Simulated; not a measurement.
# The hydrogen interstitial H_i (antibonding, by C) in SiC (P6_3mc) at charge −1

How does the lattice of SiC (P6_3mc) respond to H_i (antibonding, by C) at charge −1, and which states lie at the filling edge? The model is a cell of 108 host atoms with 1 H put in.

Main program and level: unnamed code; plane-wave PAW DFT, r2SCAN; relaxation and single points of a defect supercell at fixed charge in a uniform background.

**1. Set-up**

The cell holds 109 atoms: 54 Si, 54 C and 1 H. Cell: a = 9.097 Å, b = 9.097 Å, c = 14.881 Å, α = 90.0°, β = 90.0°, γ = 120.0°. It derives from SiC (space group P6_3mc). Nearest the centre at fractional (0.491, 0.509, 0.566): H109 at 0.00 Å, C59 at 1.08 Å, Si51 at 1.81 Å, Si101 at 1.81 Å, Si53 at 1.81 Å, C57 at 2.24 Å, C71 at 2.24 Å, C23 at 2.24 Å. The cell carries charge −1.

Screening for the image-charge correction: ε∞ = (7.09, 7.09, 7.35), ε0 = (10.43, 10.43, 10.95), computed on the host (DFPT, PBEsol, on the r2SCAN cell), and a cell off the functional's own equilibrium shifts the ionic part.

The relaxed host is scaled by −1.5 % along all axes; the dielectric constants are those of the unstrained host.

The cell's shortest repeat is 9.1 Å.

The total moment is held at 2 μB.

**2. Geometry, r2SCAN**

Each atom starts 0.05 Å or so off its site in a random direction: a symmetric start keeps its symmetry, and would miss off-centre moves and Jahn–Teller distortions. Forces are taken at one point at (¼, ¼, ¼). The cell holds 1 electron more than the neutral one, with a uniform background that keeps it neutral on the whole. The moment is locked at 2 μB to get this spin state; other moments, where tried, are runs of their own.

File qm1_M2.relax/input.yaml:

```yaml
crystal:
  lattice:
    - [9.097455, 0.0, 0.0]
    - [-4.5487275, 7.87862714, 0.0]
    - [0.0, 0.0, 14.88124644]
  atoms:
    - { symbol: Si, position: [0.11111111, 0.22222222, 0.8329854] }
    - { symbol: Si, position: [0.22222222, 0.11111111, 0.3329854] }
    - { symbol: Si, position: [0.22222222, 0.11111111, 0.66650102] }
[... 1 atom line left out ...]
    - { symbol: Si, position: [0.0, 0.0, 0.49972248] }
[... 3 atom lines left out ...]
    - { symbol: C, position: [0.11111111, 0.22222222, 0.70799668] }
[... 1 atom line left out ...]
    - { symbol: C, position: [0.22222222, 0.11111111, 0.54152848] }
[... 2 atom lines left out ...]
    - { symbol: Si, position: [0.22222222, 0.44444444, 0.3329854] }
    - { symbol: Si, position: [0.22222222, 0.44444444, 0.66650102] }
[... 1 atom line left out ...]
    - { symbol: Si, position: [0.0, 0.33333333, 0.49972248] }
[... 3 atom lines left out ...]
    - { symbol: C, position: [0.11111111, 0.55555556, 0.70799668] }
[... 1 atom line left out ...]
    - { symbol: C, position: [0.22222222, 0.44444444, 0.54152848] }
[... 3 atom lines left out ...]
    - { symbol: Si, position: [0.22222222, 0.77777778, 0.66650102] }
[... 1 atom line left out ...]
    - { symbol: Si, position: [0.0, 0.66666667, 0.49972248] }
[... 5 atom lines left out ...]
    - { symbol: C, position: [0.22222222, 0.77777778, 0.54152848] }
[... 1 atom line left out ...]
    - { symbol: Si, position: [0.44444444, 0.22222222, 0.8329854] }
[... 1 atom line left out ...]
    - { symbol: Si, position: [0.55555556, 0.11111111, 0.66650102] }
[... 1 atom line left out ...]
    - { symbol: Si, position: [0.33333333, 0.0, 0.49972248] }
[... 3 atom lines left out ...]
    - { symbol: C, position: [0.44444444, 0.22222222, 0.70799668] }
[... 1 atom line left out ...]
    - { symbol: C, position: [0.55555556, 0.11111111, 0.54152848] }
[... 1 atom line left out ...]
    - { symbol: Si, position: [0.44444444, 0.55555556, 0.8329854] }
    - { symbol: Si, position: [0.55555556, 0.44444444, 0.3329854] }
    - { symbol: Si, position: [0.55555556, 0.44444444, 0.66650102] }
[... 1 atom line left out ...]
    - { symbol: Si, position: [0.33333333, 0.33333333, 0.49972248] }
[... 2 atom lines left out ...]
    - { symbol: C, position: [0.33333333, 0.33333333, 0.37436694] }
    - { symbol: C, position: [0.44444444, 0.55555556, 0.70799668] }
[... 1 atom line left out ...]
    - { symbol: C, position: [0.55555556, 0.44444444, 0.54152848] }
[... 2 atom lines left out ...]
    - { symbol: Si, position: [0.55555556, 0.77777778, 0.3329854] }
    - { symbol: Si, position: [0.55555556, 0.77777778, 0.66650102] }
[... 1 atom line left out ...]
    - { symbol: Si, position: [0.33333333, 0.66666667, 0.49972248] }
[... 2 atom lines left out ...]
    - { symbol: C, position: [0.33333333, 0.66666667, 0.37436694] }
    - { symbol: C, position: [0.44444444, 0.88888889, 0.70799668] }
[... 1 atom line left out ...]
    - { symbol: C, position: [0.55555556, 0.77777778, 0.54152848] }
[... 5 atom lines left out ...]
    - { symbol: Si, position: [0.66666667, 0.0, 0.49972248] }
[... 7 atom lines left out ...]
    - { symbol: Si, position: [0.77777778, 0.55555556, 0.8329854] }
[... 1 atom line left out ...]
    - { symbol: Si, position: [0.88888889, 0.44444444, 0.66650102] }
[... 1 atom line left out ...]
    - { symbol: Si, position: [0.66666667, 0.33333333, 0.49972248] }
[... 2 atom lines left out ...]
    - { symbol: C, position: [0.66666667, 0.33333333, 0.37436694] }
    - { symbol: C, position: [0.77777778, 0.55555556, 0.70799668] }
[... 1 atom line left out ...]
    - { symbol: C, position: [0.88888889, 0.44444444, 0.54152848] }
[... 2 atom lines left out ...]
    - { symbol: Si, position: [0.88888889, 0.77777778, 0.3329854] }
    - { symbol: Si, position: [0.88888889, 0.77777778, 0.66650102] }
[... 1 atom line left out ...]
    - { symbol: Si, position: [0.66666667, 0.66666667, 0.49972248] }
[... 2 atom lines left out ...]
    - { symbol: C, position: [0.66666667, 0.66666667, 0.37436694] }
    - { symbol: C, position: [0.77777778, 0.88888889, 0.70799668] }
[... 1 atom line left out ...]
    - { symbol: C, position: [0.88888889, 0.77777778, 0.54152848] }
[... 1 atom line left out ...]
    - { symbol: H, position: [0.490717, 0.509283, 0.565909] }
  host:
    repeats: [3, 3, 1]
    atoms:
      - { symbol: Si, position: [0.33333333, 0.66666667, 0.8329854] }
      - { symbol: Si, position: [0.66666667, 0.33333333, 0.3329854] }
      # ... 10 more atoms of the perfect host
total_charge: -1
basis:
  ecutwfc: 500
  xc_grid: 2
hamiltonian:
  xc: r2scan
  pseudopotentials: { kind: paw, paw: { folder: soft_1 } }
kpoints:
  mp_grid: { grid: [1, 1, 1], shift: [0.25, 0.25, 0.25] }
magnetization:
  spin_polarized: true
  initial_magnetization: 2
  spin_locking: { lock_magnetization: hard }
scf:
  occupations: { method: fixed }
  max_iter: 60
output:
  forces: true
  charged_corrections:
    epsilon: [7.09, 7.09, 7.35]
    static_epsilon: [10.43, 10.43, 10.95]
    defect_position: [0.490717, 0.509283, 0.565909]
relax:
  f_tol: 0.02
  max_steps: 80
  random_displacement: { amplitude: 0.05, seed: 5326 }
checkpoint:
  write: "../qm1_M2.relax.run"
  compress: false
  write_wavefunctions: true
  write_every: 100000
```

Run with:

```
$ dft run input.yaml --threads 4 --pin off --max-ram 15073MiB --backend cpu --events-out ev --progress --plain --runs-dir out
```

Numbers of over 12 decimals in the logs are rounded to 6 here.

The program printed:

```text
[... repeated set-up lines and file paths are left out, and long positions are rounded to six places ...]
Warning: This run holds its total moment fixed (magnetization.spin_locking.lock_magnetization: hard) and mixes its density by anderson or broyden (scf.mixing.algorithm, typed or taken by auto). [...]
Engine: dft, aarch64-unknown-linux-gnu
Pseudopotentials: kind: paw
Pseudopotential: Si, paw, valence charge 4, recommended cutoff 500 eV (meta_gga), soft_1/Si.paw
Pseudopotential: C, paw, valence charge 4, recommended cutoff 500 eV (meta_gga), soft_1/C.paw
Pseudopotential: H, paw, valence charge 1, recommended cutoff 500 eV (meta_gga), soft_1/H.paw
Functional definition: r2SCAN
  parameter k0 = 0.174
  parameter k1 = 0.065
  parameter a1 = 4.9479
  exchange = r2scan_x(k0 = k0, k1 = k1, a1 = a1)
  correlation = r2scan_c
Crystal: 109 atoms, lattice volume = 1066.620 Å³
Basis set: ecut = 500 eV, 27187 PW (Γ), exchange–correlation on 144×144×240 points (8 copies of the dense FFT grid, shifted against one another)
Bands: 327, of which v1, the nominal top of the filled ones, is band 217 counted from 1 (216 counted from 0)
Symmetry: 1 space group operations
k-points: 1
Non-local potential: Si, projectors of the file, l = 0: 2, l = 1: 2, l = 2: 1
Non-local potential: C, projectors of the file, l = 0: 2, l = 1: 2, l = 2: 1
Non-local potential: H, projectors of the file, l = 0: 2, l = 1: 1
PAW form: soft (Blöchl's): semilocal exchange-correlation on the pseudo side does not see the compensation charge
PAW frozen core: Si, regenerated for the run's functional (the file was generated under x = pbe(κ = 0.804, μ = 0.219515), c = pbe(β = 0.066725))
PAW frozen core: C, regenerated for the run's functional (the file was generated under x = pbe(κ = 0.804, μ = 0.219515), c = pbe(β = 0.066725))
PAW one-centre angular grid: Si, 302 points (default); XC on 160 Gauss nodes
PAW one-centre angular grid: C, 302 points (default); XC on 219 of its mesh's 2255 points in the sphere
PAW one-centre angular grid: H, 302 points (default); XC on 160 Gauss nodes
Initial density: superposition of atomic densities (chi_scale 0.1, normalization cell)
Starting moments: Σ|m| = 2 μB on 109 of 109 sites
Initial wavefunctions: pseudopotential atomic-orbital guess
Functional: x = r2scan, c = r2scan; τ floored in thin density (d = 2e-4 eV/Å³)
SCF iter   1: F=—  HF=-48205.678527 eV  |F-HF|=—  |Δ(HF+E_count)|=         —  Δρ=7.62e-2 (↑7.51e-2 ↓7.62e-2)  dr2=2.95e2  dr2_τ=8.20e0  dr2_m=9.78e-3  M=2.000 μB ∫|m|=2.000 μB  β_m=1.20  ethr=3.10e-3  ⟨swp⟩=5.0  Hψ=2232  notcnv=0  defer=212
preconditioner: auto → Resta (q_TF=auto, 2.349 Å⁻¹)  ε∞=3.8  [insulator: Δε(μ)=0.269 eV  Ē_g=14.219 eV  n_scr=244 (ndim 8)  ℏωp=23.7 eV  f_vac=0.000  ε∞_Penn≈3.8]
spin=Collinear: Resta preconditioning applied to the charge; magnetization (m = ρ↑ − ρ↓) channel mixes plain (no charge-response kernel on spin).
SCF iter   2: F=—  HF=-48147.632378 eV  |F-HF|=—  |Δ(HF+E_count)|=    5.80e1  Δρ=4.43e-2 (↑4.42e-2 ↓4.43e-2)  dr2=9.77e1  dr2_τ=4.08e-1  dr2_m=1.51e-3  M=2.000 μB ∫|m|=2.070 μB  β_m=1.20  ethr=3.10e-3  ⟨swp⟩=3.0  Hψ=1118  notcnv=0  defer=215  κ⁻¹=1.0e0(r=1)
SCF iter   3: F=—  HF=-48128.376466 eV  |F-HF|=—  |Δ(HF+E_count)|=    1.93e1  Δρ=1.62e-2 (↑1.62e-2 ↓1.62e-2)  dr2=7.83e0  dr2_τ=3.63e-2  dr2_m=1.11e-3  M=2.000 μB ∫|m|=2.130 μB  β_m=1.20  ethr=3.10e-3  ⟨swp⟩=3.0  Hψ=1007  notcnv=0  defer=214  κ⁻¹=6.5e-2(r=2)
SCF iter   4: F=—  HF=-48129.123886 eV  |F-HF|=—  |Δ(HF+E_count)|=   7.47e-1  Δρ=1.06e-2 (↑1.06e-2 ↓1.06e-2)  dr2=2.64e0  dr2_τ=1.53e-2  dr2_m=2.21e-4  M=2.000 μB ∫|m|=2.113 μB  β_m=1.20  ethr=1.80e-3  ⟨swp⟩=3.0  Hψ=1018  notcnv=0  defer=216  κ⁻¹=3.5e-3(r=3)
SCF iter   5: F=—  HF=-48129.583351 eV  |F-HF|=—  |Δ(HF+E_count)|=   4.59e-1  Δρ=1.57e-3 (↑1.57e-3 ↓1.57e-3)  dr2=7.47e-2  dr2_τ=9.14e-4  dr2_m=5.74e-4  M=2.000 μB ∫|m|=2.090 μB  β_m=1.20  ethr=6.09e-4  ⟨swp⟩=3.0  Hψ=882  notcnv=0  defer=216  κ⁻¹=4.7e-4(r=4)
SCF iter   6: F=—  HF=-48129.606200 eV  |F-HF|=—  |Δ(HF+E_count)|=   2.28e-2  Δρ=7.60e-4 (↑7.57e-4 ↓7.60e-4)  dr2=1.82e-2  dr2_τ=9.94e-5  dr2_m=4.63e-5  M=2.000 μB ∫|m|=2.089 μB  β_m=1.20  ethr=1.72e-5  ⟨swp⟩=2.5  Hψ=768  notcnv=0  defer=216  κ⁻¹=3.2e-5(r=5)
SCF iter   7: F=—  HF=-48129.607374 eV  |F-HF|=—  |Δ(HF+E_count)|=   1.17e-3  Δρ=5.03e-4 (↑5.03e-4 ↓4.89e-4)  dr2=5.44e-3  dr2_τ=7.13e-5  dr2_m=4.45e-5  M=2.000 μB ∫|m|=2.088 μB  β_m=1.20  ethr=4.20e-6  ⟨swp⟩=2.0  Hψ=774  notcnv=0  defer=216  κ⁻¹=2.1e-5(r=6)
SCF iter   8: F=—  HF=-48129.608736 eV  |F-HF|=—  |Δ(HF+E_count)|=   1.36e-3  Δρ=1.80e-4 (↑1.74e-4 ↓1.80e-4)  dr2=1.73e-3  dr2_τ=4.94e-6  dr2_m=1.99e-5  M=2.000 μB ∫|m|=2.089 μB  β_m=1.20  ethr=1.25e-6  ⟨swp⟩=2.0  Hψ=1092  notcnv=0  defer=216  κ⁻¹=2.5e-6(r=7)
SCF iter   9: F=—  HF=-48129.609000 eV  |F-HF|=—  |Δ(HF+E_count)|=   2.64e-4  Δρ=6.84e-5 (↑6.78e-5 ↓6.84e-5)  dr2=3.72e-4  dr2_τ=1.10e-6  dr2_m=2.55e-6  M=2.000 μB ∫|m|=2.088 μB  β_m=1.20  ethr=3.99e-7  ⟨swp⟩=2.5  Hψ=820  notcnv=0  defer=216  κ⁻¹=7.9e-7(r=8)
SCF iter  10: F=—  HF=-48129.609033 eV  |F-HF|=—  |Δ(HF+E_count)|=   3.33e-5  Δρ=2.61e-5 (↑2.61e-5 ↓2.47e-5)  dr2=7.49e-5  dr2_τ=2.54e-7  dr2_m=1.15e-6  M=2.000 μB ∫|m|=2.088 μB  β_m=1.20  ethr=8.57e-8  ⟨swp⟩=2.5  Hψ=878  notcnv=0  defer=216  κ⁻¹=6.0e-7(r=8)
SCF iter  11: F=-48129.609024 eV  HF=-48129.609028 eV  |F-HF|=3.91e-6  |Δ(HF+E_count)|=   5.24e-6  Δρ=1.28e-5 (↑1.28e-5 ↓1.25e-5)  dr2=5.01e-6  dr2_τ=2.90e-8  dr2_m=2.62e-8  M=2.000 μB ∫|m|=2.088 μB  ethr=2.30e-9  ⟨swp⟩=2.5  Hψ=1868  notcnv=0
SCF 1 converged in 11 iterations: F = -48129.609024 eV  dr2 = 5.01e-6
  greatest PAW one-centre occupation: 0.689 electrons in one spin orbital (limit 2), on the C atom at site 58 (counted from 0), in its partial waves of l = 0
relax step   1: F+E_penalty+E_count = -48129.60902416 eV  Δ(F+E_penalty+E_count) = +0.000e0 eV  max|allowed force component| = 2.667e0 eV/Å  Δτ_max = 0.0000 Å  (11 SCF iters, dr2 threshold 1.00e-5 eV, accepted)
[... the SCF cycles and remarks between the steps are left out from here to the last step ...]
relax step   2: F+E_penalty+E_count = -48132.96332152 eV  Δ(F+E_penalty+E_count) = -3.354e0 eV  max|allowed force component| = 1.397e0 eV/Å  Δτ_max = 0.0879 Å  (9 SCF iters, dr2 threshold 1.00e-4 eV, accepted)
relax step   3: F+E_penalty+E_count = -48134.02895699 eV  Δ(F+E_penalty+E_count) = -1.066e0 eV  max|allowed force component| = 7.671e-1 eV/Å  Δτ_max = 0.2000 Å  (8 SCF iters, dr2 threshold 1.00e-4 eV, accepted)
[...]
SCF iter   2: F=—  HF=-48134.651134 eV  |F-HF|=—  |Δ(HF+E_count)|=   1.75e-4  Δρ=9.46e-5 (↑9.46e-5 ↓8.76e-5)  dr2=2.89e-4  dr2_τ=5.62e-7  dr2_m=1.30e-6  M=2.000 μB ∫|m|=2.165 μB  β_m=1.20  ethr=1.36e-7  ⟨swp⟩=2.0  Hψ=1104  notcnv=0  defer=216  κ⁻¹=1.0e0(r=1)
SCF iter   3: F=—  HF=-48134.651119 eV  |F-HF|=—  |Δ(HF+E_count)|=   1.46e-5  Δρ=5.58e-5 (↑5.38e-5 ↓5.58e-5)  dr2=9.91e-5  dr2_τ=2.44e-7  dr2_m=3.33e-7  M=2.000 μB ∫|m|=2.165 μB  β_m=1.20  ethr=6.67e-8  ⟨swp⟩=2.0  Hψ=770  notcnv=0  defer=215  κ⁻¹=1.7e-1(r=2)
SCF iter   4: F=—  HF=-48134.650877 eV  |F-HF|=—  |Δ(HF+E_count)|=   2.42e-4  Δρ=1.86e-5 (↑1.23e-5 ↓1.86e-5)  dr2=7.89e-6  dr2_τ=3.60e-8  dr2_m=3.13e-7  M=2.000 μB ∫|m|=2.165 μB  β_m=1.20  ethr=2.28e-8  ⟨swp⟩=2.0  Hψ=824  notcnv=0  defer=210  κ⁻¹=1.6e-2(r=3)
SCF iter   5: F=—  HF=-48134.650883 eV  |F-HF|=—  |Δ(HF+E_count)|=   5.93e-6  Δρ=7.93e-6 (↑7.39e-6 ↓7.93e-6)  dr2=2.22e-6  dr2_τ=8.72e-9  dr2_m=2.18e-8  M=2.000 μB ∫|m|=2.165 μB  β_m=1.20  ethr=1.82e-9  ⟨swp⟩=3.0  Hψ=1084  notcnv=0  defer=211  κ⁻¹=4.7e-3(r=4)
SCF iter   6: F=—  HF=-48134.650883 eV  |F-HF|=—  |Δ(HF+E_count)|=   6.32e-7  Δρ=3.88e-6 (↑3.88e-6 ↓3.30e-6)  dr2=4.02e-7  dr2_τ=2.80e-9  dr2_m=6.55e-9  M=2.000 μB ∫|m|=2.165 μB  β_m=1.20  ethr=5.11e-10  ⟨swp⟩=2.0  Hψ=878  notcnv=0  defer=211  κ⁻¹=1.2e-3(r=5)
SCF iter   7: F=-48134.650884 eV  HF=-48134.650884 eV  |F-HF|=1.41e-8  |Δ(HF+E_count)|=   1.05e-7  Δρ=1.59e-6 (↑1.59e-6 ↓1.57e-6)  dr2=8.42e-8  dr2_τ=4.65e-10  dr2_m=4.74e-10  M=2.000 μB ∫|m|=2.165 μB  ethr=2.30e-11  ⟨swp⟩=4.5  Hψ=1855  notcnv=0
SCF 24 converged in 7 iterations: F = -48134.650884 eV  dr2 = 8.42e-8
relax step  24: F+E_penalty+E_count = -48134.65088353 eV  Δ(F+E_penalty+E_count) = -3.244e-4 eV  max|allowed force component| = 1.733e-2 eV/Å  Δτ_max = 0.0122 Å  (7 SCF iters, accepted)
NSCF: frozen V_eff on 1 k-points
the band table was solved once a step of the walk had ended and its energy, with any forces and stress, was formed, with the checks that follow a solve (3382 applications of the Hamiltonian). They found nothing against the state; [...]
iter 1 solved again at ethr=1.95e-11 eV; its pass at ethr=3.10e-3 eV (dr2=8.45e-8 eV) is discarded
SCF iter   1: F=—  HF=-48134.650884 eV  |F-HF|=—  |Δ(HF+E_count)|=         —  Δρ=1.59e-6 (↑1.59e-6 ↓1.57e-6)  dr2=8.43e-8  dr2_τ=4.65e-10  dr2_m=4.73e-10  M=2.000 μB ∫|m|=2.165 μB  β_m=1.20  ethr=1.95e-11  ⟨swp⟩=1.0  Hψ=1822  notcnv=0
SCF iter   2: F=-48134.650884 eV  HF=-48134.650884 eV  |F-HF|=1.44e-8  |Δ(HF+E_count)|=   1.66e-8  Δρ=1.15e-6 (↑1.15e-6 ↓1.14e-6)  dr2=3.93e-8  dr2_τ=2.35e-10  dr2_m=1.69e-11  M=2.000 μB ∫|m|=2.165 μB  ethr=1.94e-11  ⟨swp⟩=3.0  Hψ=1422  notcnv=0
SCF 25 converged in 2 iterations: F = -48134.650884 eV  dr2 = 3.93e-8
NSCF: frozen V_eff on 1 k-points
the band table was solved once a step of the walk had ended and its energy, with any forces and stress, was formed, with the checks that follow a solve (2115 applications of the Hamiltonian). They found nothing against the state; [...]
SCF converged after 2 iterations
Stability not checked: this state was not tested for a lower state beside it, because the mixer in use, unlike msr1, does not test its closes by its own steps (another_mixer; see scf.mixing.algorithm and scf.lower_state_search)
Magnetization: 2.0000 μB (218.0000 up, 216.0000 down)
Absolute magnetization: 2.1679 μB (∫|ρ↑−ρ↓|, with the PAW one-centre terms)
Spin contamination: 0.0049 ħ² per cell (⟨S²⟩ above its minimum at these occupations)
Per-site moments (μB) at R_I (Å): [(0.00319941, 0.763587), (0.00171964, 0.765125), (0.00763272, 0.765071), [... 106 left out ...]
Free energy (F): -48134.650884 eV
Harris-Foulkes:  -48134.650884 eV  (|F-HF|=1.44e-8)
Internal energy: -48134.650884 eV  (E = F + TS)
E sigma→0 (E₀):  -48134.650884 eV
Fermi energy:    11.897710 (↑ 12.754820, ↓ 9.715066) eV
--- Per-component energies (eV) ---
  E_band       = 1581.068931
  E_kinetic    = 7383.657873
  E_local      = -4962.607228  (includes V_loc(G=0)·N_el)
  E_nonlocal   = 2410.876821
  E_hartree    = 1712.503271
  E_xc         = -5546.684802
  E_vxc        = -6458.255645  (∫ρ·V_xc dr)
  E_paw        = -33486.814069  (= ΣΔE_a)
  E_vpaw       = -517.959768  (= ΣTr[D̂ρ^β])
  E_aug_tail   = 0.000690  (compensation charges beyond the density's cutoff)
  E_vtau       = 300.349541  (kinetic-family band-sum trace: ∫τ·v_τ [+ j·A + Jᵃ·Aᵃ] dr)
  E_ewald      = -15640.118261
  E_core_change = -5.465177  (= ΣΔE_core)
  E_smearing   = -0.000000  (= −TS)
  E_closure    = 0.000000  (closes the sum)
  E_deformation_potential = -18.949023  (in the stress; not in F)
  Σ components = -48134.650884   (vs F -48134.650884, Δ=0.00e0)
--- Forces (eV/Å), atoms counted from 1 ---
  atom   1  Si    -0.00304833    -0.00270840     0.00816845
  atom   2  Si     0.00041783     0.00599628    -0.00100809
  [... 12 atoms left out ...]
  atom  15  Si     0.00643853     0.00580535    -0.00408044
  [... 7 atoms left out ...]
  atom  23  C      0.00947188    -0.00051868     0.00557835
  [... 27 atoms left out ...]
  atom  51  Si    -0.00082009     0.01738254     0.00697352
  [... 1 atom left out ...]
  atom  53  Si    -0.01151475     0.00956868    -0.00954317
  [... 3 atoms left out ...]
  atom  57  C      0.00048044    -0.00639531    -0.00745332
  [... 1 atom left out ...]
  atom  59  C     -0.00871826    -0.00551635     0.00828749
  [... 3 atoms left out ...]
  atom  63  Si     0.00287509     0.00253643     0.00449263
  [... 7 atoms left out ...]
  atom  71  C      0.00015939    -0.00104761    -0.00028975
  [... 29 atoms left out ...]
  atom 101  Si     0.00289574     0.00441002    -0.00462789
  [... 7 atoms left out ...]
  atom 109  H     -0.00609256     0.01455058    -0.00129960
  max |Σ_I F_I| component: 6.52e-3 eV/Å
--- Charged-cell corrections in eV (Makov–Payne, q = -1.000 e, ε = [10.430, 10.430, 10.950]) ---
  F (periodic)     = -48134.650884  (uncorrected; the corrections below are reported, never added to it)
  E_corr1          = +0.169059  (monopole, q²α_M/2ε̄L, of the cell on which ε is isotropic)
  F Makov-Payne    = -48134.481825  (F + E_corr1; no measured alignment; for a localised charge, not one spread in a band: unchecked)
  no potential alignment in this run, which stands beside a crystal: run the host's input off dft write-host-input, and read the two finished runs by dft place-levels (neither reads a slab, a wire or a sheet, whose cell leaves a vacuum)
--- Band table (eV) ---
  k-point 0 ↑: bands = ["-6.2594", "-5.9706", "-5.7699", "-5.7140", [... 319 left out ...] "19.0475", "19.0895", "19.1130", "19.1313"]
  k-point 0 ↓: bands = ["-6.2188", "-5.9322", "-5.7246", "-5.6919", [... 319 left out ...] "19.0823", "19.1259", "19.1560", "19.1626"]
--- Relaxed structure (24 steps of the walk, 22 accepted, 0 SCFs on fresh bases) ---
  F+E_penalty+E_count = -48134.65088353 eV   max|allowed force component| = 1.733e-2 eV/Å
  atoms:
    - { symbol: Si, position: [0.114055, 0.223032, 0.832746] }
    - { symbol: Si, position: [0.222845, 0.114302, 0.332130] }
    [... 12 atoms left out ...]
    - { symbol: Si, position: [0.224260, 0.446531, 0.665624] }
    [... 7 atoms left out ...]
    - { symbol: C, position: [0.222481, 0.447902, 0.539955] }
    [... 27 atoms left out ...]
    - { symbol: Si, position: [0.558008, 0.446047, 0.666188] }
    [... 1 atom left out ...]
    - { symbol: Si, position: [0.334597, 0.336066, 0.499096] }
    [... 3 atoms left out ...]
    - { symbol: C, position: [0.448171, 0.559888, 0.708395] }
    [... 1 atom left out ...]
    - { symbol: C, position: [0.559836, 0.448268, 0.540127] }
    [... 3 atoms left out ...]
    - { symbol: Si, position: [0.557870, 0.780708, 0.665551] }
    [... 7 atoms left out ...]
    - { symbol: C, position: [0.556968, 0.780149, 0.540805] }
    [... 29 atoms left out ...]
    - { symbol: Si, position: [0.668381, 0.670176, 0.498677] }
    [... 7 atoms left out ...]
    - { symbol: H, position: [0.335431, 0.334760, 0.624607] }
```

Elapsed: 20 min, on 4 threads of Arm Neoverse V2, shared host; peak memory 5 GiB; 79 min of CPU time.

(Part 1 of 2 ends here.)

[Logs are printed without paths, hosts, clocks, repeated set-up lines and the standing remarks that a program may print on its own settings, such as how far it seeks lower states.]

[Hosts, paths, dates, database ids (printed as entryN), source tags and the programs' standing remarks are cut or masked in the printed files.]

[A defect's name tells the site on which it was built; relaxed atoms can leave that site.]

[For some hosts the program warned that the k-mesh of the response run may be too coarse for force constants and the static dielectric constant; such warnings are not shown here.]
